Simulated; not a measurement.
# The hydrogen interstitial H_i (bond centre, by Cl) in KCl (Fm-3m) at charge +1

Aim: the structure, spin and electronic states of H_i (bond centre, by Cl) in KCl (Fm-3m) with charge +1. The model is a cell of 54 host atoms with 1 H put in.

Program: an electronic-structure code. Level of theory: plane-wave PAW DFT, PBEsol; relaxation and single points of a defect supercell at fixed charge in a uniform background. Results are calculated unless marked as measured.

## Step 1: Set-up

The cell holds 55 atoms: 27 K, 27 Cl and 1 H. Cell: a = 13.243 Å, b = 13.243 Å, c = 13.243 Å, α = 60.0°, β = 60.0°, γ = 60.0°. It derives from KCl (space group Fm-3m). Nearest the centre at fractional (0.431, 0.569, 0.569): H55 at 0.00 Å, Cl28 at 1.29 Å, K35 at 1.83 Å, K51 at 3.38 Å, K47 at 3.38 Å, K29 at 3.38 Å, K33 at 3.38 Å, Cl16 at 3.62 Å. The cell carries charge +1.

Known beforehand: the electronic dielectric constant, 2.38, and the static one, 5.25, from a response run on this crystal (DFPT, PBEsol) at that run's own cell.

The cell's shortest repeat is 13.2 Å.

## Step 2: Geometry, PBEsol

Random displacements of about 0.05 Å break the site symmetry at the start, so that the relaxation can reach a distorted minimum if there is one. Forces are taken at one point at (¼, ¼, ¼). The cell holds 1 electron fewer than the neutral one, with a uniform background that keeps it neutral on the whole.

File qp1.relax/input.yaml:

```yaml
crystal:
  lattice:
    - [0.0, 9.36444517, 9.36444517]
    - [9.36444517, 0.0, 9.36444517]
    - [9.36444517, 9.36444517, 0.0]
  atoms:
    - { symbol: K, position: [0.0, 0.0, 0.0] }
    - { symbol: Cl, position: [0.16666667, 0.16666667, 0.16666667] }
    - { symbol: K, position: [0.0, 0.0, 0.33333333] }
    - { symbol: Cl, position: [0.16666667, 0.16666667, 0.5] }
    - { symbol: K, position: [0.0, 0.0, 0.66666667] }
    - { symbol: Cl, position: [0.16666667, 0.16666667, 0.83333333] }
    - { symbol: K, position: [0.0, 0.33333333, 0.0] }
    - { symbol: Cl, position: [0.16666667, 0.5, 0.16666667] }
    - { symbol: K, position: [0.0, 0.33333333, 0.33333333] }
    - { symbol: Cl, position: [0.16666667, 0.5, 0.5] }
    - { symbol: K, position: [0.0, 0.33333333, 0.66666667] }
    - { symbol: Cl, position: [0.16666667, 0.5, 0.83333333] }
    - { symbol: K, position: [0.0, 0.66666667, 0.0] }
    - { symbol: Cl, position: [0.16666667, 0.83333333, 0.16666667] }
    - { symbol: K, position: [0.0, 0.66666667, 0.33333333] }
    - { symbol: Cl, position: [0.16666667, 0.83333333, 0.5] }
    - { symbol: K, position: [0.0, 0.66666667, 0.66666667] }
    - { symbol: Cl, position: [0.16666667, 0.83333333, 0.83333333] }
    - { symbol: K, position: [0.33333333, 0.0, 0.0] }
    - { symbol: Cl, position: [0.5, 0.16666667, 0.16666667] }
    - { symbol: K, position: [0.33333333, 0.0, 0.33333333] }
    - { symbol: Cl, position: [0.5, 0.16666667, 0.5] }
    - { symbol: K, position: [0.33333333, 0.0, 0.66666667] }
    - { symbol: Cl, position: [0.5, 0.16666667, 0.83333333] }
    - { symbol: K, position: [0.33333333, 0.33333333, 0.0] }
    - { symbol: Cl, position: [0.5, 0.5, 0.16666667] }
    - { symbol: K, position: [0.33333333, 0.33333333, 0.33333333] }
    - { symbol: Cl, position: [0.5, 0.5, 0.5] }
    - { symbol: K, position: [0.33333333, 0.33333333, 0.66666667] }
    - { symbol: Cl, position: [0.5, 0.5, 0.83333333] }
    - { symbol: K, position: [0.33333333, 0.66666667, 0.0] }
    - { symbol: Cl, position: [0.5, 0.83333333, 0.16666667] }
    - { symbol: K, position: [0.33333333, 0.66666667, 0.33333333] }
    - { symbol: Cl, position: [0.5, 0.83333333, 0.5] }
    - { symbol: K, position: [0.33333333, 0.66666667, 0.66666667] }
    - { symbol: Cl, position: [0.5, 0.83333333, 0.83333333] }
    - { symbol: K, position: [0.66666667, 0.0, 0.0] }
    - { symbol: Cl, position: [0.83333333, 0.16666667, 0.16666667] }
    - { symbol: K, position: [0.66666667, 0.0, 0.33333333] }
    - { symbol: Cl, position: [0.83333333, 0.16666667, 0.5] }
    - { symbol: K, position: [0.66666667, 0.0, 0.66666667] }
    - { symbol: Cl, position: [0.83333333, 0.16666667, 0.83333333] }
    - { symbol: K, position: [0.66666667, 0.33333333, 0.0] }
    - { symbol: Cl, position: [0.83333333, 0.5, 0.16666667] }
    - { symbol: K, position: [0.66666667, 0.33333333, 0.33333333] }
    - { symbol: Cl, position: [0.83333333, 0.5, 0.5] }
    - { symbol: K, position: [0.66666667, 0.33333333, 0.66666667] }
    - { symbol: Cl, position: [0.83333333, 0.5, 0.83333333] }
    - { symbol: K, position: [0.66666667, 0.66666667, 0.0] }
    - { symbol: Cl, position: [0.83333333, 0.83333333, 0.16666667] }
    - { symbol: K, position: [0.66666667, 0.66666667, 0.33333333] }
    - { symbol: Cl, position: [0.83333333, 0.83333333, 0.5] }
    - { symbol: K, position: [0.66666667, 0.66666667, 0.66666667] }
    - { symbol: Cl, position: [0.83333333, 0.83333333, 0.83333333] }
    - { symbol: H, position: [0.431039, 0.568961, 0.568961] }
  host:
    repeats: [3, 3, 3]
    atoms:
      - { symbol: K, position: [0.0, 0.0, 0.0] }
      - { symbol: Cl, position: [0.5, 0.5, 0.5] }
total_charge: 1
basis:
  ecutwfc: 420
  xc_grid: 2
hamiltonian:
  xc: pbesol
kpoints:
  mp_grid: { grid: [1, 1, 1], shift: [0.25, 0.25, 0.25] }
scf:
  occupations: { method: fixed }
  max_iter: 60
output:
  forces: true
  charged_corrections:
    epsilon: 2.38
    static_epsilon: 5.25
    defect_position: [0.431039, 0.568961, 0.568961]
relax:
  f_tol: 0.02
  max_steps: 80
  random_displacement: { amplitude: 0.05, seed: 1372 }
checkpoint:
  write: "../qp1.relax.run"
  compress: false
  write_wavefunctions: true
  write_every: 100000
```

Started as:

```sh
$ dft run input.yaml --threads 4 --pin off --max-ram 14131MiB --backend cpu --events-out ev --progress --plain --runs-dir out
```

Numbers of over 12 decimals in the logs are rounded to 6 here.

The program printed:

```text
[... repeated set-up lines and file paths are left out, and long positions are rounded to six places ...]
Engine: dft, aarch64-unknown-linux-gnu
Pseudopotentials: kind: paw
Pseudopotential: K, paw, valence charge 9, recommended cutoff 420 eV (normal), K.paw
Pseudopotential: Cl, paw, valence charge 7, recommended cutoff 420 eV (normal), Cl.paw
Pseudopotential: H, paw, valence charge 1, recommended cutoff 420 eV (normal), H.paw
Functional definition: PBEsol
  exchange = pbesol_x
  correlation = pbesol_c
Crystal: 55 atoms, lattice volume = 1642.389 Å³
Basis set: ecut = 420 eV, 32143 PW (Γ), exchange–correlation on 180×180×180 points (8 copies of the dense FFT grid, shifted against one another)
Bands: 271, of which v1, the nominal top of the filled ones, is band 216 counted from 1 (215 counted from 0)
Symmetry: 1 space group operations
k-points: 1
Non-local potential: K, projectors of the file, l = 0: 3, l = 1: 2, l = 2: 2
Non-local potential: Cl, projectors of the file, l = 0: 2, l = 1: 2, l = 2: 2
Non-local potential: H, projectors of the file, l = 0: 2, l = 1: 1
PAW form: soft (Blöchl's): semilocal exchange-correlation on the pseudo side does not see the compensation charge
PAW frozen core: K, regenerated for the run's functional, and the local potential with it (the file was generated under x = pbe(κ = 0.804, μ = 0.219515), c = pbe(β = 0.066725))
PAW frozen core: Cl, regenerated for the run's functional, and the local potential with it (the file was generated under x = pbe(κ = 0.804, μ = 0.219515), c = pbe(β = 0.066725))
PAW one-centre angular grid: K, 110 points (default); XC on 64 Gauss nodes
PAW one-centre angular grid: Cl, 110 points (default); XC on 64 Gauss nodes
PAW one-centre angular grid: H, 110 points (default); XC on 64 Gauss nodes
Initial density: superposition of atomic densities (neutral atoms scaled as one to the charged cell's electrons: chi_scale 0, normalization atom), corrected by the library's trained network
Initial wavefunctions: pseudopotential atomic-orbital guess
Functional: x = pbesol(κ = 0.804, μ = 0.123457), c = pbesol(β = 0.046)
SCF iter   1: F=—  HF=-69696.391473 eV  |F-HF|=—  |Δ(HF+E_count)|=         —  Δρ=3.45e-3  dr2=4.35e-1  ethr=1.77e-3  ⟨swp⟩=5.0  Hψ=1076  notcnv=0  defer=53
preconditioner: auto → Resta (q_TF=auto, 2.184 Å⁻¹)  ε∞=2.5  [insulator: Δε(μ)=4.054 eV  Ē_g=14.418 eV  n_scr=282 (ndim 8)  ℏωp=17.8 eV  f_vac=0.079  ε∞_Penn≈2.5]
SCF iter   2: F=—  HF=-69696.253185 eV  |F-HF|=—  |Δ(HF+E_count)|=   1.38e-1  Δρ=1.62e-3  dr2=1.01e-1  ethr=1.01e-4  ⟨swp⟩=3.0  Hψ=481  notcnv=0  defer=53
SCF iter   3: F=—  HF=-69696.208690 eV  |F-HF|=—  |Δ(HF+E_count)|=   4.45e-2  Δρ=4.26e-4  dr2=8.13e-3  ethr=2.35e-5  ⟨swp⟩=4.0  Hψ=443  notcnv=0  defer=53
SCF iter   4: F=—  HF=-69696.203517 eV  |F-HF|=—  |Δ(HF+E_count)|=   5.17e-3  Δρ=1.23e-4  dr2=3.60e-4  ethr=1.88e-6  ⟨swp⟩=3.0  Hψ=481  notcnv=0  defer=53
SCF iter   5: F=—  HF=-69696.203663 eV  |F-HF|=—  |Δ(HF+E_count)|=   1.46e-4  Δρ=3.05e-5  dr2=2.01e-5  ethr=8.34e-8  ⟨swp⟩=2.0  Hψ=437  notcnv=0  defer=53
SCF iter   6: F=-69696.203673 eV  HF=-69696.203672 eV  |F-HF|=1.30e-6  |Δ(HF+E_count)|=   9.28e-6  Δρ=8.41e-6  dr2=1.39e-6  ethr=2.31e-9  ⟨swp⟩=4.0  Hψ=818  notcnv=0
SCF 1 converged in 6 iterations: F = -69696.203673 eV  dr2 = 1.39e-6
  greatest PAW one-centre occupation: 0.987 electrons in one spin orbital (limit 2), on the K atom at site 34 (counted from 0), in its partial waves of l = 0
relax step   1: F+E_penalty+E_count = -69696.20367327 eV  Δ(F+E_penalty+E_count) = +0.000e0 eV  max|allowed force component| = 2.229e0 eV/Å  Δτ_max = 0.0000 Å  (6 SCF iters, dr2 threshold 1.00e-5 eV, accepted)
[... the SCF cycles and remarks between the steps are left out from here to the last step ...]
relax step   2: F+E_penalty+E_count = -69696.96382837 eV  Δ(F+E_penalty+E_count) = -7.602e-1 eV  max|allowed force component| = 9.431e-1 eV/Å  Δτ_max = 0.1948 Å  (5 SCF iters, dr2 threshold 1.00e-4 eV, accepted)
relax step   3: F+E_penalty+E_count = -69697.31270077 eV  Δ(F+E_penalty+E_count) = -3.489e-1 eV  max|allowed force component| = 2.236e-1 eV/Å  Δτ_max = 0.1929 Å  (5 SCF iters, dr2 threshold 5.56e-5 eV, accepted)
relax step   4: F+E_penalty+E_count = -69697.37232729 eV  Δ(F+E_penalty+E_count) = -5.963e-2 eV  max|allowed force component| = 6.879e-2 eV/Å  Δτ_max = 0.1246 Å  (6 SCF iters, dr2 threshold 3.12e-6 eV, accepted)
relax step   5: F+E_penalty+E_count = -69697.40072285 eV  Δ(F+E_penalty+E_count) = -2.840e-2 eV  max|allowed force component| = 1.629e-1 eV/Å  Δτ_max = 0.2000 Å  (7 SCF iters, accepted)
relax step   6: F+E_penalty+E_count = -69697.44442608 eV  Δ(F+E_penalty+E_count) = -4.370e-2 eV  max|allowed force component| = 1.775e-1 eV/Å  Δτ_max = 0.2000 Å  (5 SCF iters, dr2 threshold 2.51e-6 eV, accepted)
relax step   7: F+E_penalty+E_count = -69697.48855456 eV  Δ(F+E_penalty+E_count) = -4.413e-2 eV  max|allowed force component| = 4.496e-1 eV/Å  Δτ_max = 0.1947 Å  (5 SCF iters, dr2 threshold 3.15e-5 eV, accepted)
relax step   8: F+E_penalty+E_count = -69697.54400001 eV  Δ(F+E_penalty+E_count) = -5.545e-2 eV  max|allowed force component| = 3.997e-1 eV/Å  Δτ_max = 0.1952 Å  (5 SCF iters, dr2 threshold 1.00e-4 eV, accepted)
relax step   9: F+E_penalty+E_count = -69697.59642114 eV  Δ(F+E_penalty+E_count) = -5.242e-2 eV  max|allowed force component| = 2.207e-1 eV/Å  Δτ_max = 0.1968 Å  (5 SCF iters, dr2 threshold 1.00e-4 eV, accepted)
relax step  10: F+E_penalty+E_count = -69697.63327365 eV  Δ(F+E_penalty+E_count) = -3.685e-2 eV  max|allowed force component| = 8.503e-2 eV/Å  Δτ_max = 0.1969 Å  (5 SCF iters, dr2 threshold 1.48e-5 eV, accepted)
relax step  11: F+E_penalty+E_count = -69697.67523483 eV  Δ(F+E_penalty+E_count) = -4.196e-2 eV  max|allowed force component| = 1.946e-1 eV/Å  Δτ_max = 0.1938 Å  (6 SCF iters, dr2 threshold 1.07e-6 eV, accepted)
relax step  12: F+E_penalty+E_count = -69697.75210946 eV  Δ(F+E_penalty+E_count) = -7.687e-2 eV  max|allowed force component| = 2.576e-1 eV/Å  Δτ_max = 0.2000 Å  (6 SCF iters, dr2 threshold 5.62e-6 eV, accepted)
relax step  13: F+E_penalty+E_count = -69697.85029983 eV  Δ(F+E_penalty+E_count) = -9.819e-2 eV  max|allowed force component| = 3.237e-1 eV/Å  Δτ_max = 0.1948 Å  (4 SCF iters, dr2 threshold 6.64e-5 eV, accepted)
relax step  14: F+E_penalty+E_count = -69697.93096505 eV  Δ(F+E_penalty+E_count) = -8.067e-2 eV  max|allowed force component| = 4.000e-1 eV/Å  Δτ_max = 0.1941 Å  (5 SCF iters, dr2 threshold 1.00e-4 eV, accepted)
relax step  15: F+E_penalty+E_count = -69697.98588824 eV  Δ(F+E_penalty+E_count) = -5.492e-2 eV  max|allowed force component| = 2.100e-1 eV/Å  Δτ_max = 0.1949 Å  (5 SCF iters, dr2 threshold 1.00e-4 eV, accepted)
relax step  16: F+E_penalty+E_count = -69698.01301011 eV  Δ(F+E_penalty+E_count) = -2.712e-2 eV  max|allowed force component| = 1.579e-2 eV/Å  Δτ_max = 0.1455 Å  (5 SCF iters, dr2 threshold 1.21e-5 eV, accepted)
relax step  17: F+E_penalty+E_count = -69698.01301166 eV  Δ(F+E_penalty+E_count) = -1.546e-6 eV  max|allowed force component| = 1.567e-2 eV/Å  Δτ_max = 0.0000 Å  (4 SCF iters, accepted)
SCF iter   1: F=—  HF=-69698.018465 eV  |F-HF|=—  |Δ(HF+E_count)|=         —  Δρ=5.38e-4  dr2=6.53e-3  ethr=2.21e-5  ⟨swp⟩=6.0  Hψ=641  notcnv=0  defer=53
SCF iter   2: F=—  HF=-69698.016510 eV  |F-HF|=—  |Δ(HF+E_count)|=   1.95e-3  Δρ=1.92e-4  dr2=5.83e-4  ethr=1.51e-6  ⟨swp⟩=2.0  Hψ=452  notcnv=0  defer=53
SCF iter   3: F=—  HF=-69698.016378 eV  |F-HF|=—  |Δ(HF+E_count)|=   1.32e-4  Δρ=6.12e-5  dr2=3.69e-5  ethr=1.35e-7  ⟨swp⟩=2.0  Hψ=398  notcnv=0  defer=53
SCF iter   4: F=—  HF=-69698.013442 eV  |F-HF|=—  |Δ(HF+E_count)|=   2.94e-3  Δρ=7.38e-6  dr2=1.34e-6  ethr=8.53e-9  ⟨swp⟩=2.0  Hψ=400  notcnv=0  defer=48
SCF iter   5: F=—  HF=-69698.013443 eV  |F-HF|=—  |Δ(HF+E_count)|=   5.66e-7  Δρ=2.59e-6  dr2=1.60e-7  ethr=2.31e-11  ⟨swp⟩=5.0  Hψ=902  notcnv=0
SCF iter   6: F=-69698.013443 eV  HF=-69698.013443 eV  |F-HF|=3.23e-9  |Δ(HF+E_count)|=   1.54e-7  Δρ=7.10e-7  dr2=1.02e-8  ethr=2.31e-11  ⟨swp⟩=4.0  Hψ=711  notcnv=0
SCF 18 converged in 6 iterations: F = -69698.013443 eV  dr2 = 1.02e-8
relax step  18: F+E_penalty+E_count = -69698.01344275 eV  Δ(F+E_penalty+E_count) = -4.311e-4 eV  max|allowed force component| = 1.725e-2 eV/Å  Δτ_max = 0.0311 Å  (6 SCF iters, accepted)
NSCF: frozen V_eff on 1 k-points
the band table was solved once a step of the walk had ended and its energy, with any forces and stress, was formed, with the checks that follow a solve (1305 applications of the Hamiltonian). They found nothing against the state; [...]
SCF converged after 6 iterations
Free energy (F): -69698.013443 eV
Harris-Foulkes:  -69698.013443 eV  (|F-HF|=3.23e-9)
Internal energy: -69698.013443 eV  (E = F + TS)
E sigma→0 (E₀):  -69698.013443 eV
Fermi energy:    0.989348 eV
--- Per-component energies (eV) ---
  E_band       = -3482.162566
  E_kinetic    = 11223.344971
  E_local      = -22375.708729  (includes V_loc(G=0)·N_el)
  E_nonlocal   = 1146.264841
  E_hartree    = 7482.126824
  E_xc         = -6482.857129
  E_vxc        = -7719.022219  (∫ρ·V_xc dr)
  E_paw        = -37898.171782  (= ΣΔE_a)
  E_vpaw       = -721.296680  (= ΣTr[D̂ρ^β])
  E_aug_tail   = 0.001558  (compensation charges beyond the density's cutoff)
  E_ewald      = -22798.044563
  E_core_change = 5.030566  (= ΣΔE_core)
  E_smearing   = -0.000000  (= −TS)
  E_closure    = 0.000000  (closes the sum)
  E_deformation_potential = 10.183908  (in the stress; not in F)
  Σ components = -69698.013443   (vs F -69698.013443, Δ=0.00e0)
--- Forces (eV/Å), atoms counted from 1 ---
  atom   1  K      0.00021072    -0.00005583     0.00066019
  atom   2  Cl     0.00051170     0.00264454    -0.00160458
  [... 9 atoms left out ...]
  atom  12  Cl    -0.00510441     0.00003589     0.00674668
  [... 3 atoms left out ...]
  atom  16  Cl    -0.00083731    -0.00226418     0.00294878
  [... 11 atoms left out ...]
  atom  28  Cl    -0.00230568     0.00672688     0.00593115
  atom  29  K      0.01724864    -0.00036728     0.00527884
  atom  30  Cl    -0.00231538     0.00011045     0.00173897
  [... 2 atoms left out ...]
  atom  33  K     -0.00002118    -0.00201253    -0.00004922
  [... 1 atom left out ...]
  atom  35  K     -0.00714180    -0.00062167    -0.01489297
  [... 11 atoms left out ...]
  atom  47  K     -0.00056378     0.00102258    -0.00021874
  [... 3 atoms left out ...]
  atom  51  K     -0.00262415    -0.00098946    -0.00202212
  [... 3 atoms left out ...]
  atom  55  H      0.00338882     0.00057772    -0.00996879
  max |Σ_I F_I| component: 1.46e-5 eV/Å
--- Charged-cell corrections in eV (Makov–Payne, q = +1.000 e, ε = 5.250) ---
  F (periodic)     = -69698.013443  (uncorrected; the corrections below are reported, never added to it)
  E_corr1          = +0.335720  (monopole, q²α_M/2εL)
  F Makov-Payne    = -69697.677723  (F + E_corr1; no measured alignment; for a localised charge, not one spread in a band: unchecked)
  no potential alignment in this run, which stands beside a crystal: run the host's input off dft write-host-input, and read the two finished runs by dft place-levels (neither reads a slab, a wire or a sheet, whose cell leaves a vacuum)
--- Band table (eV) ---
  k-point 0: bands = ["-26.1566", "-26.1553", "-26.1471", "-26.1456", [... 263 left out ...] "9.4217", "9.4615", "9.5156", "9.7315"]
--- Relaxed structure (18 steps of the walk, 18 accepted, 0 SCFs on fresh bases) ---
  F+E_penalty+E_count = -69698.01344275 eV   max|allowed force component| = 1.725e-2 eV/Å
  atoms:
    - { symbol: K, position: [-0.004583, 0.001011, 0.004410] }
    - { symbol: Cl, position: [0.169317, 0.173071, 0.159201] }
    [... 9 atoms left out ...]
    - { symbol: Cl, position: [0.215981, 0.501152, 0.783630] }
    [... 3 atoms left out ...]
    - { symbol: Cl, position: [0.170541, 0.836093, 0.500523] }
    [... 11 atoms left out ...]
    - { symbol: Cl, position: [0.453086, 0.501368, 0.546007] }
    - { symbol: K, position: [0.335247, 0.298350, 0.664660] }
    - { symbol: Cl, position: [0.499365, 0.507311, 0.829347] }
    [... 2 atoms left out ...]
    - { symbol: K, position: [0.325559, 0.672034, 0.332214] }
    [... 1 atom left out ...]
    - { symbol: K, position: [0.335186, 0.703622, 0.664773] }
    [... 11 atoms left out ...]
    - { symbol: K, position: [0.667467, 0.330062, 0.674252] }
    [... 3 atoms left out ...]
    - { symbol: K, position: [0.672002, 0.672781, 0.327818] }
    [... 3 atoms left out ...]
    - { symbol: H, position: [0.334421, 0.501437, 0.664806] }
```

Run time: 3.8 min. Hardware: 4 threads of Arm Neoverse V2, shared host; peak memory 2.6 GiB.

The steps of the relaxation:

```
step  energy less that of the first step (eV)  largest force component (eV/Å)
   1                                   0.0000                          2.2289
   2                                  -0.7602                          0.9431
   3                                  -1.1090                          0.2236
   4                                  -1.1687                          0.0688
   5                                  -1.1971                          0.1629
   6                                  -1.2408                          0.1775
   7                                  -1.2849                          0.4496
   8                                  -1.3403                          0.3997
   9                                  -1.3927                          0.2207
  10                                  -1.4296                          0.0850
  11                                  -1.4716                          0.1946
  12                                  -1.5484                          0.2576
  13                                  -1.6466                          0.3237
  14                                  -1.7273                          0.4000
  15                                  -1.7822                          0.2100
  16                                  -1.8093                          0.0158
  17                                  -1.8093                          0.0157
  18                                  -1.8098                          0.0172
```

The atoms that moved most (Å, from the sites as typed, ahead of the random displacement, the mean shift of all atoms taken out):

```
atom      dx      dy      dz  length
 H55   0.268  -0.005  -1.534   1.557
Cl12  -0.452  -0.001   0.476   0.656
Cl28   0.447  -0.006  -0.423   0.616
 K35   0.331   0.002   0.366   0.494
 K29  -0.343   0.001  -0.307   0.460
Cl34  -0.019   0.000   0.159   0.160
Cl22  -0.135   0.000   0.043   0.142
 K17  -0.053  -0.089   0.076   0.128
```

The largest force component ends at 0.0172 eV/Å, within the tolerance of 0.02 eV/Å. The energy fell by 1.81 eV, counted from the randomly displaced start.

Neighbours of H55 at the end:

```
atom  distance (Å)
Cl12         1.571
Cl28         1.572
 K35         2.682
 K29         2.685
Cl16         3.814
Cl10         3.816
Cl30         3.824
Cl24         3.828
 K33         3.850
 K17         3.852
 K47         3.857
 K25         3.859
```

Among the atoms that came to bonding distance: Cl12–H55 1.57 Å (from 3.62).

[end of part 1 of 2]

[Logs are printed without paths, hosts, clocks, repeated set-up lines and the standing remarks that a program may print on its own settings, such as how far it seeks lower states.]

[Hosts, paths, dates, database ids (printed as entryN), source tags and the programs' standing remarks are cut or masked in the printed files.]

[A defect's name tells the site on which it was built; relaxed atoms can leave that site.]

[For some hosts the program warned that the k-mesh of the response run may be too coarse for force constants and the static dielectric constant; such warnings are not shown here.]
